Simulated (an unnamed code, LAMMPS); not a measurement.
# An extra electron or hole in amorphous ZrO2 (384 atoms)

Aim: add and remove one electron in amorphous ZrO2 (384 atoms), with atoms held and relaxed, and read trapping energy and localisation.

Calculated with the unnamed code; Kohn-Sham DFT, r2SCAN, PAW (set soft_2), plane waves.

### 1. The structure

The cell holds 384 atoms: 128 Zr and 256 O. Its edges and angles: a = 16.941 Å, b = 16.941 Å, c = 16.941 Å, α = 90.0°, β = 90.0°, γ = 90.0°. 384 atoms (128 Zr, 256 O) placed at random at 5.13 g/cm³, melted at 5000 K for 10 ps at fixed volume with the Morse and Coulomb pair potential with partial charges (Pedone, Malavasi, Menziani, Cormack and Segre, J. Phys. Chem. B 110, 11780 (2006)). Quenched from 1800 K to 300 K at 500 K/ps and fixed volume, held 10 ps at zero pressure.

What the set-up can't give: The quench rate of 500 K/ps is many orders above laboratory rates, so the cell is likely richer in defects and strain than a real sample. The network of bonds at the start is that of the classical potential that made the cell, and needn't be the one that DFT or experiment would give. Sampling is at Γ alone, for a cell whose shortest periodic width is 17 Å.

### 2. Single point at the start

The forces at the start show how far the geometry lies from a minimum of this functional.

input.yaml reads:

```yaml
crystal:
  lattice:
    - [16.94083, 0.0, 0.0]
    - [0.0, 16.94083, 0.0]
    - [0.0, 0.0, 16.94083]
  atoms:
    - { symbol: Zr, position: [0.63858, 0.87244, 0.79764] }
    - { symbol: Zr, position: [0.29215, 0.24329, 0.87284] }
    - { symbol: Zr, position: [0.39336, 0.02548, 0.24759] }
    - { symbol: Zr, position: [0.18412, 0.85154, 0.90648] }
    - { symbol: Zr, position: [0.97768, 0.75712, 0.01312] }
    - { symbol: Zr, position: [0.53058, 0.40238, 0.32608] }
    - { symbol: Zr, position: [0.44256, 0.33523, 0.70956] }
    - { symbol: Zr, position: [0.14336, 0.63961, 0.00924] }
    - { symbol: Zr, position: [0.3327, 0.44715, 0.29988] }
    - { symbol: Zr, position: [0.49895, 0.00199, 0.50209] }
    - { symbol: Zr, position: [0.99107, 0.04297, 0.54185] }
    - { symbol: Zr, position: [0.16578, 0.08675, 0.92263] }
    - { symbol: Zr, position: [0.74705, 0.18609, 0.1523] }
    - { symbol: Zr, position: [0.62621, 0.56606, 0.60696] }
    - { symbol: Zr, position: [0.89678, 0.62743, 0.84137] }
    - { symbol: Zr, position: [0.05614, 0.74326, 0.83296] }
    - { symbol: Zr, position: [0.45139, 0.55934, 0.73202] }
    - { symbol: Zr, position: [0.26376, 0.83846, 0.73148] }
    - { symbol: Zr, position: [0.04336, 0.5342, 0.58372] }
    - { symbol: Zr, position: [0.15976, 0.01524, 0.71294] }
    - { symbol: Zr, position: [0.03808, 0.36178, 0.34073] }
    - { symbol: Zr, position: [0.53185, 0.05623, 0.8627] }
    - { symbol: Zr, position: [0.27505, 0.67221, 0.82832] }
    - { symbol: Zr, position: [0.66458, 0.97181, 0.00638] }
    - { symbol: Zr, position: [0.88944, 0.29517, 0.71767] }
    - { symbol: Zr, position: [0.48468, 0.77699, 0.43695] }
    - { symbol: Zr, position: [0.51716, 0.24818, 0.90534] }
    - { symbol: Zr, position: [0.57628, 0.15923, 0.30162] }
    - { symbol: Zr, position: [0.21452, 0.29006, 0.39094] }
    - { symbol: Zr, position: [0.69031, 0.37812, 0.99293] }
    - { symbol: Zr, position: [0.6657, 0.76533, 0.28775] }
    - { symbol: Zr, position: [0.87254, 0.6885, 0.63492] }
    [... 346 atom lines left out ...]
    - { symbol: O, position: [0.67081, 0.58231, 0.48804] }
    - { symbol: O, position: [0.48976, 0.95198, 0.61896] }
    - { symbol: O, position: [0.93419, 0.39511, 0.40336] }
    - { symbol: O, position: [0.74968, 0.44571, 0.07401] }
    - { symbol: O, position: [0.04312, 0.17022, 0.16844] }
    - { symbol: O, position: [0.5565, 0.90662, 0.03892] }
kpoints:
  mp_grid: { grid: [1, 1, 1] }
hamiltonian:
  xc: r2scan
scf:
  occupations: { method: fixed }
output:
  forces: true
```

Command:

```
$ dft run input.yaml --threads 11 --pin off --max-ram 102400MiB --backend cuda --events-out ev --progress --plain --runs-dir out
```

Numbers of over 12 decimals in the logs are rounded to 6 here.

The program printed:

```text
Engine: dft, x86_64-unknown-linux-gnu
Pseudopotentials: kind: paw
Pseudopotential: Zr, paw, valence charge 12, recommended cutoff 500 eV (meta_gga), Zr.paw
Pseudopotential: O, paw, valence charge 6, recommended cutoff 500 eV (meta_gga), O.paw
[... 6 lines on functional and potentials left out ...]
device memory: the entry about to start is reckoned to put 27.2 GiB on a device that reports 78.6 GiB free
GPU FFT provider: cuFFT
GPU libraries: cuBLAS 13.8.2, cuFFT 12.4.0, cuSOLVER 12.3.4
Crystal: 384 atoms, lattice volume = 4861.878 Å³
Basis set: ecut = 500 eV, 123809 PW (Γ), exchange–correlation on 500×500×500 points (64 copies of the dense FFT grid, shifted against one another)
Bands: 1920, of which v1, the nominal top of the filled ones, is band 1536 counted from 1 (1535 counted from 0)
Symmetry: 1 space group operations
Space group: P1 (ITA 1), of the structure as read, at distance tolerance 1.7e-4 Å
k-points: 1
[... 7 lines on functional and potentials left out ...]
Initial density: superposition of atomic densities (neutral atoms: chi_scale 0, normalization atom), corrected by the library's trained network
Initial wavefunctions: pseudopotential atomic-orbital guess
GPU buffer pool allocated for 1953125 grid points (all kernels)
GPU transforms: local potential and band sums: pruned to the plane-wave sphere, on 125×125×125
Functional: x = r2scan, c = r2scan; τ floored in thin density (d = 2e-4 eV/Å³)
SCF iter   1: F=—  HF=-683196.558247 eV  |F-HF|=—  |Δ(HF+E_count)|=         —  Δρ=1.60e-2  dr2=1.65e1  dr2_τ=2.29e1  ethr=1.77e-3  ⟨swp⟩=4.0  Hψ=5246  notcnv=0  defer=380
preconditioner: auto → Resta (q_TF=auto, 2.527 Å⁻¹)  ε∞=3.7  [insulator: Δε(μ)=3.213 eV  Ē_g=17.316 eV  n_scr=1356 (ndim 8)  ℏωp=28.3 eV  f_vac=0.037  ε∞_Penn≈3.7]
SCF iter   2: F=—  HF=-683201.386024 eV  |F-HF|=—  |Δ(HF+E_count)|=    4.83e0  Δρ=7.47e-3  dr2=1.16e0  dr2_τ=6.90e-1  ethr=5.38e-4  ⟨swp⟩=2.0  Hψ=3071  notcnv=0  defer=380
SCF iter   3: F=—  HF=-683201.331435 eV  |F-HF|=—  |Δ(HF+E_count)|=   5.46e-2  Δρ=3.25e-3  dr2=3.19e-1  dr2_τ=3.42e-2  ethr=3.79e-5  ⟨swp⟩=3.0  Hψ=2951  notcnv=0  defer=382
SCF iter   4: F=—  HF=-683201.319449 eV  |F-HF|=—  |Δ(HF+E_count)|=   1.20e-2  Δρ=8.08e-4  dr2=2.32e-2  dr2_τ=4.58e-3  ethr=1.04e-5  ⟨swp⟩=3.0  Hψ=2954  notcnv=0  defer=382
SCF iter   5: F=—  HF=-683201.309714 eV  |F-HF|=—  |Δ(HF+E_count)|=   9.73e-3  Δρ=3.26e-4  dr2=4.40e-3  dr2_τ=7.69e-4  ethr=7.57e-7  ⟨swp⟩=2.0  Hψ=2566  notcnv=0  defer=382
SCF iter   6: F=—  HF=-683201.309844 eV  |F-HF|=—  |Δ(HF+E_count)|=   1.30e-4  Δρ=8.93e-5  dr2=3.99e-4  dr2_τ=3.65e-5  ethr=1.43e-7  ⟨swp⟩=2.0  Hψ=2367  notcnv=0  defer=382
SCF iter   7: F=—  HF=-683201.303700 eV  |F-HF|=—  |Δ(HF+E_count)|=   6.14e-3  Δρ=5.09e-5  dr2=1.14e-4  dr2_τ=1.53e-5  ethr=1.30e-8  ⟨swp⟩=2.0  Hψ=2944  notcnv=0  defer=382
SCF iter   8: F=—  HF=-683201.303693 eV  |F-HF|=—  |Δ(HF+E_count)|=   7.31e-6  Δρ=1.24e-5  dr2=8.31e-6  dr2_τ=6.15e-7  ethr=3.70e-9  ⟨swp⟩=2.0  Hψ=2566  notcnv=0  defer=382
SCF iter   9: F=—  HF=-683201.303695 eV  |F-HF|=—  |Δ(HF+E_count)|=   1.69e-6  Δρ=5.54e-6  dr2=1.37e-6  dr2_τ=1.83e-7  ethr=2.70e-10  ⟨swp⟩=2.0  Hψ=2566  notcnv=0  defer=382
SCF iter  10: F=—  HF=-683201.303695 eV  |F-HF|=—  |Δ(HF+E_count)|=   1.05e-9  Δρ=2.77e-6  dr2=3.38e-7  dr2_τ=5.23e-8  ethr=4.46e-11  ⟨swp⟩=3.0  Hψ=3306  notcnv=0  defer=382
SCF iter  11: F=-683201.303695 eV  HF=-683201.303695 eV  |F-HF|=1.02e-8  |Δ(HF+E_count)|=   2.32e-8  Δρ=8.25e-7  dr2=3.47e-8  dr2_τ=2.36e-9  ethr=3.26e-12  ⟨swp⟩=4.0  Hψ=5017  notcnv=0
SCF 1 converged in 11 iterations: F = -683201.303695 eV  dr2 = 3.47e-8
  greatest PAW one-centre occupation: 0.993 electrons in one spin orbital (limit 2), on the Zr atom at site 57 (counted from 0), in its partial waves of l = 1
SCF converged after 11 iterations
Free energy (F): -683201.303695 eV
Harris-Foulkes:  -683201.303695 eV  (|F-HF|=1.02e-8)
Internal energy: -683201.303695 eV  (E = F + TS)
E sigma→0 (E₀):  -683201.303695 eV
Fermi energy:    9.862510 eV
--- Per-component energies (eV) ---
  E_band       = -17724.830494
  E_kinetic    = 87844.980205
  E_local      = -179905.697746  (includes V_loc(G=0)·N_el)
  E_nonlocal   = 21713.851117
  E_hartree    = 61598.215671
  E_xc         = -38961.130175
  E_vxc        = -54399.101515  (∫ρ·V_xc dr)
  E_paw        = -421032.799204  (= ΣΔE_a)
  E_vpaw       = -19519.286667  (= ΣTr[D̂ρ^β])
  E_aug_tail   = 0.263994  (compensation charges beyond the density's cutoff)
  E_vtau       = 3343.710764  (kinetic-family band-sum trace: ∫τ·v_τ [+ j·A + Jᵃ·Aᵃ] dr)
  E_ewald      = -214429.723751
  E_core_change = -29.263806  (= ΣΔE_core)
  E_smearing   = -0.000000  (= −TS)
  E_closure    = 0.000000  (closes the sum)
  Σ components = -683201.303695   (vs F -683201.303695, Δ=0.00e0)
--- Forces (eV/Å), atoms counted from 1 ---
  atom   1  Zr     0.51641439     1.08826390     1.50229769
  atom   2  Zr    -0.34793671    -0.09760275     0.40128615
  atom   3  Zr    -1.36050920     0.31475779    -0.88232724
  atom   4  Zr     0.51550811     0.91081440     0.66290923
  atom   5  Zr    -0.69416710    -0.33266535     0.09952865
  atom   6  Zr     1.06985660    -0.19258394    -1.35148323
  atom   7  Zr    -0.75712879    -0.28851620     0.09172396
  atom   8  Zr    -0.47784174    -1.10897376    -1.16991150
  atom   9  Zr     0.62880934     0.52010367    -1.05642817
  atom  10  Zr    -0.36444332     0.86792240     0.63877757
  atom  11  Zr     0.05517314     0.75166674    -0.66268207
  atom  12  Zr     0.32351764    -0.97602025    -0.06835936
  atom  13  Zr    -0.35660527     1.08864852     0.36102764
  atom  14  Zr    -0.43226016    -0.32295292     1.47723531
[...]
atom 383  O     -0.76814598     1.54502414    -0.95322469
  atom 384  O      0.11789180    -0.42214233     0.26825372
  max |Σ_I F_I| component: 4.93e-5 eV/Å
```

It took 9.6 s on 1 × NVIDIA H100 80GB HBM3 with 11 threads of AMD EPYC 7R13 (Zen 3), shared host; peak memory 2.1 GiB; 14 s of CPU time.

That memory is the host's; the program planned 27.2 GiB on the GPU.

The r.m.s. force at the start is 0.64 eV/Å.

### 3. Relaxation

With the cell held, the atoms are moved downhill towards a nearby minimum.

input.yaml reads:

```yaml
crystal:
  lattice:
    - [16.94083, 0.0, 0.0]
    - [0.0, 16.94083, 0.0]
    - [0.0, 0.0, 16.94083]
  atoms:
    [... the 384 atom lines of step 2 ...]
kpoints:
  mp_grid: { grid: [1, 1, 1] }
hamiltonian:
  xc: r2scan
scf:
  occupations: { method: fixed }
output:
  forces: true
relax:
  f_tol: 0.05
  max_steps: 120
```

The program printed:

```text
[...]
GPU FFT provider: cuFFT
GPU libraries: cuBLAS 13.8.2, cuFFT 12.4.0, cuSOLVER 12.3.4
Crystal: 384 atoms, lattice volume = 4861.878 Å³
Basis set: ecut = 500 eV, 123809 PW (Γ), exchange–correlation on 500×500×500 points (64 copies of the dense FFT grid, shifted against one another)
Bands: 1920, of which v1, the nominal top of the filled ones, is band 1536 counted from 1 (1535 counted from 0)
Symmetry: 1 space group operations
[...]
k-points: 1
[...]
GPU buffer pool allocated for 1953125 grid points (all kernels)
[...]
SCF iter   1: F=—  HF=-683196.558241 eV  |F-HF|=—  |Δ(HF+E_count)|=         —  Δρ=1.60e-2  dr2=1.65e1  dr2_τ=2.29e1  ethr=1.77e-3  ⟨swp⟩=4.0  Hψ=5246  notcnv=0  defer=380
[...]
SCF iter   8: F=-683201.303691 eV  HF=-683201.303693 eV  |F-HF|=1.36e-6  |Δ(HF+E_count)|=   7.64e-6  Δρ=1.24e-5  dr2=8.47e-6  dr2_τ=6.21e-7  ethr=2.03e-9  ⟨swp⟩=2.0  Hψ=6026  notcnv=0
SCF 1 converged in 8 iterations: F = -683201.303691 eV  dr2 = 8.47e-6
[...]
relax step   1: F+E_penalty+E_count = -683201.30369141 eV  Δ(F+E_penalty+E_count) = +0.000e0 eV  max|allowed force component| = 2.672e0 eV/Å  Δτ_max = 0.0000 Å  (8 SCF iters, dr2 threshold 6.25e-5 eV, accepted)
[... from here on, the SCF cycles and remarks between the steps are left out ...]
relax step   2: F+E_penalty+E_count = -683212.56608416 eV  Δ(F+E_penalty+E_count) = -1.126e1 eV  max|allowed force component| = 1.163e0 eV/Å  Δτ_max = 0.1949 Å  (7 SCF iters, dr2 threshold 1.00e-4 eV, accepted)
relax step   3: F+E_penalty+E_count = -683217.97799990 eV  Δ(F+E_penalty+E_count) = -5.412e0 eV  max|allowed force component| = 3.795e-1 eV/Å  Δτ_max = 0.2000 Å  (7 SCF iters, dr2 threshold 8.45e-5 eV, accepted)
relax step   4: F+E_penalty+E_count = -683219.06913459 eV  Δ(F+E_penalty+E_count) = -1.091e0 eV  max|allowed force component| = 2.851e-1 eV/Å  Δτ_max = 0.2000 Å  (8 SCF iters, dr2 threshold 1.53e-5 eV, accepted)
relax step   5: F+E_penalty+E_count = -683219.77823890 eV  Δ(F+E_penalty+E_count) = -7.091e-1 eV  max|allowed force component| = 2.084e-1 eV/Å  Δτ_max = 0.2000 Å  (8 SCF iters, dr2 threshold 8.65e-6 eV, accepted)
relax step   6: F+E_penalty+E_count = -683220.13975791 eV  Δ(F+E_penalty+E_count) = -3.615e-1 eV  max|allowed force component| = 1.363e-1 eV/Å  Δτ_max = 0.2000 Å  (7 SCF iters, dr2 threshold 2.32e-5 eV, accepted)
relax step   7: F+E_penalty+E_count = -683220.36332782 eV  Δ(F+E_penalty+E_count) = -2.236e-1 eV  max|allowed force component| = 1.060e-1 eV/Å  Δτ_max = 0.2000 Å  (8 SCF iters, dr2 threshold 7.95e-6 eV, accepted)
relax step   8: F+E_penalty+E_count = -683220.40105801 eV  Δ(F+E_penalty+E_count) = -3.773e-2 eV  max|allowed force component| = 3.335e-1 eV/Å  Δτ_max = 0.1928 Å  (8 SCF iters, dr2 threshold 4.81e-6 eV, accepted)
relax step   9: F+E_penalty+E_count = -683220.52640457 eV  Δ(F+E_penalty+E_count) = -1.253e-1 eV  max|allowed force component| = 1.942e-1 eV/Å  Δτ_max = 0.1127 Å  (7 SCF iters, dr2 threshold 6.72e-5 eV, accepted)
relax step  10: F+E_penalty+E_count = -683220.78342079 eV  Δ(F+E_penalty+E_count) = -2.570e-1 eV  max|allowed force component| = 1.221e-1 eV/Å  Δτ_max = 0.2000 Å  (7 SCF iters, dr2 threshold 1.28e-5 eV, accepted)
relax step  11: F+E_penalty+E_count = -683220.91764444 eV  Δ(F+E_penalty+E_count) = -1.342e-1 eV  max|allowed force component| = 1.829e-1 eV/Å  Δτ_max = 0.2000 Å  (8 SCF iters, dr2 threshold 5.06e-6 eV, accepted)
relax step  12: F+E_penalty+E_count = -683220.94458133 eV  Δ(F+E_penalty+E_count) = -2.694e-2 eV  max|allowed force component| = 1.969e-1 eV/Å  Δτ_max = 0.1517 Å  (7 SCF iters, dr2 threshold 1.32e-5 eV, accepted)
relax step  13: F+E_penalty+E_count = -683221.06588124 eV  Δ(F+E_penalty+E_count) = -1.213e-1 eV  max|allowed force component| = 1.452e-1 eV/Å  Δτ_max = 0.2000 Å  (7 SCF iters, dr2 threshold 3.88e-5 eV, accepted)
relax step  14: F+E_penalty+E_count = -683221.11049705 eV  Δ(F+E_penalty+E_count) = -4.462e-2 eV  max|allowed force component| = 2.648e-1 eV/Å  Δτ_max = 0.2000 Å  (8 SCF iters, dr2 threshold 1.15e-5 eV, accepted)
relax step  15: F+E_penalty+E_count = -683221.16240740 eV  Δ(F+E_penalty+E_count) = -5.191e-2 eV  max|allowed force component| = 1.033e-1 eV/Å  Δτ_max = 0.0395 Å  (6 SCF iters, dr2 threshold 3.81e-5 eV, accepted)
relax step  16: F+E_penalty+E_count = -683221.16912161 eV  Δ(F+E_penalty+E_count) = -6.714e-3 eV  max|allowed force component| = 1.323e-1 eV/Å  Δτ_max = 0.0626 Å  (9 SCF iters, accepted)
relax step  17: F+E_penalty+E_count = -683221.17230217 eV  Δ(F+E_penalty+E_count) = -3.181e-3 eV  max|allowed force component| = 1.507e-1 eV/Å  Δτ_max = 0.2000 Å  (8 SCF iters, dr2 threshold 2.67e-6 eV, accepted)
relax step  18: F+E_penalty+E_count = -683221.19794344 eV  Δ(F+E_penalty+E_count) = -2.564e-2 eV  max|allowed force component| = 4.504e-2 eV/Å  Δτ_max = 0.0492 Å  (6 SCF iters, dr2 threshold 2.27e-5 eV, accepted)
relax step  19: F+E_penalty+E_count = -683221.19794839 eV  Δ(F+E_penalty+E_count) = -4.953e-6 eV  max|allowed force component| = 4.502e-2 eV/Å  Δτ_max = 0.0000 Å  (4 SCF iters, accepted)
[...]
GPU FFT provider: cuFFT
GPU libraries: cuBLAS 13.8.2, cuFFT 12.4.0, cuSOLVER 12.3.4
GPU buffer pool allocated for 1953125 grid points (all kernels)
[...]
SCF iter   2: F=-683221.197948 eV  HF=-683221.197948 eV  |F-HF|=1.16e-9  |Δ(HF+E_count)|=   3.49e-9  Δρ=3.82e-7  dr2=8.93e-9  dr2_τ=1.98e-9  ethr=1.73e-12  ⟨swp⟩=3.0  Hψ=4437  notcnv=0
SCF 20 converged in 2 iterations: F = -683221.197948 eV  dr2 = 8.93e-9
SCF converged after 2 iterations
Free energy (F): -683221.197948 eV
[...]
Internal energy: -683221.197948 eV  (E = F + TS)
E sigma→0 (E₀):  -683221.197948 eV
Fermi energy:    9.216607 eV
[...]
--- Forces (eV/Å), atoms counted from 1 ---
  atom   1  Zr    -0.01126115     0.02190238    -0.02086515
  atom   2  Zr     0.00648157     0.04502387     0.03237481
  atom   3  Zr    -0.00205590     0.00194526    -0.02851673
  atom   4  Zr    -0.03458917     0.00740602    -0.00344313
  atom   5  Zr     0.00197620    -0.00357130    -0.00163627
  atom   6  Zr    -0.02517985    -0.00614865    -0.00984624
  atom   7  Zr    -0.02584512     0.00587457    -0.02523986
  atom   8  Zr    -0.03057155     0.00953541     0.01067454
  atom   9  Zr    -0.02506637     0.01410034    -0.01303217
  atom  10  Zr     0.01420600     0.00062398     0.00871622
  atom  11  Zr    -0.01202224    -0.01598241     0.00448801
  atom  12  Zr     0.00097055     0.01106403     0.00145012
  atom  13  Zr     0.00993445     0.00173177    -0.00546486
  atom  14  Zr    -0.02607926     0.02112633     0.00138795
[...]
atom 383  O     -0.00280043    -0.00281673     0.00952141
  atom 384  O      0.00314518     0.00602765    -0.00202133
  max |Σ_I F_I| component: 1.98e-4 eV/Å
--- Relaxed structure (19 steps of the walk, 19 accepted, 0 SCFs on fresh bases) ---
  F+E_penalty+E_count = -683221.19794839 eV   max|allowed force component| = 4.502e-2 eV/Å
  atoms:
    - { symbol: Zr, position: [0.650101, 0.886299, 0.812145] }
    - { symbol: Zr, position: [0.293277, 0.249481, 0.876962] }
    - { symbol: Zr, position: [0.382860, 0.015871, 0.229588] }
    - { symbol: Zr, position: [0.194927, 0.847063, 0.904747] }
[...]
- { symbol: O, position: [0.557823, 0.904616, 0.034542] }
```

It took 1.8 min on 1 × NVIDIA H100 80GB HBM3 with 11 threads; peak memory 2.2 GiB; 3.6 min of CPU time.

That memory is the host's; the program planned 27.2 GiB on the GPU.

The relaxation converged after 19 steps, 19.9 eV below its start, with a largest force component of 0.045 eV/Å.

(Continued in part 2 of 4.)

[Logs are printed without paths, hosts, clocks, repeated set-up lines and the standing remarks that a program may print on its own settings, such as how far it seeks lower states.]

[Hosts, paths, dates, database ids (printed as entryN), source tags and the programs' standing remarks are cut or masked in the printed files.]
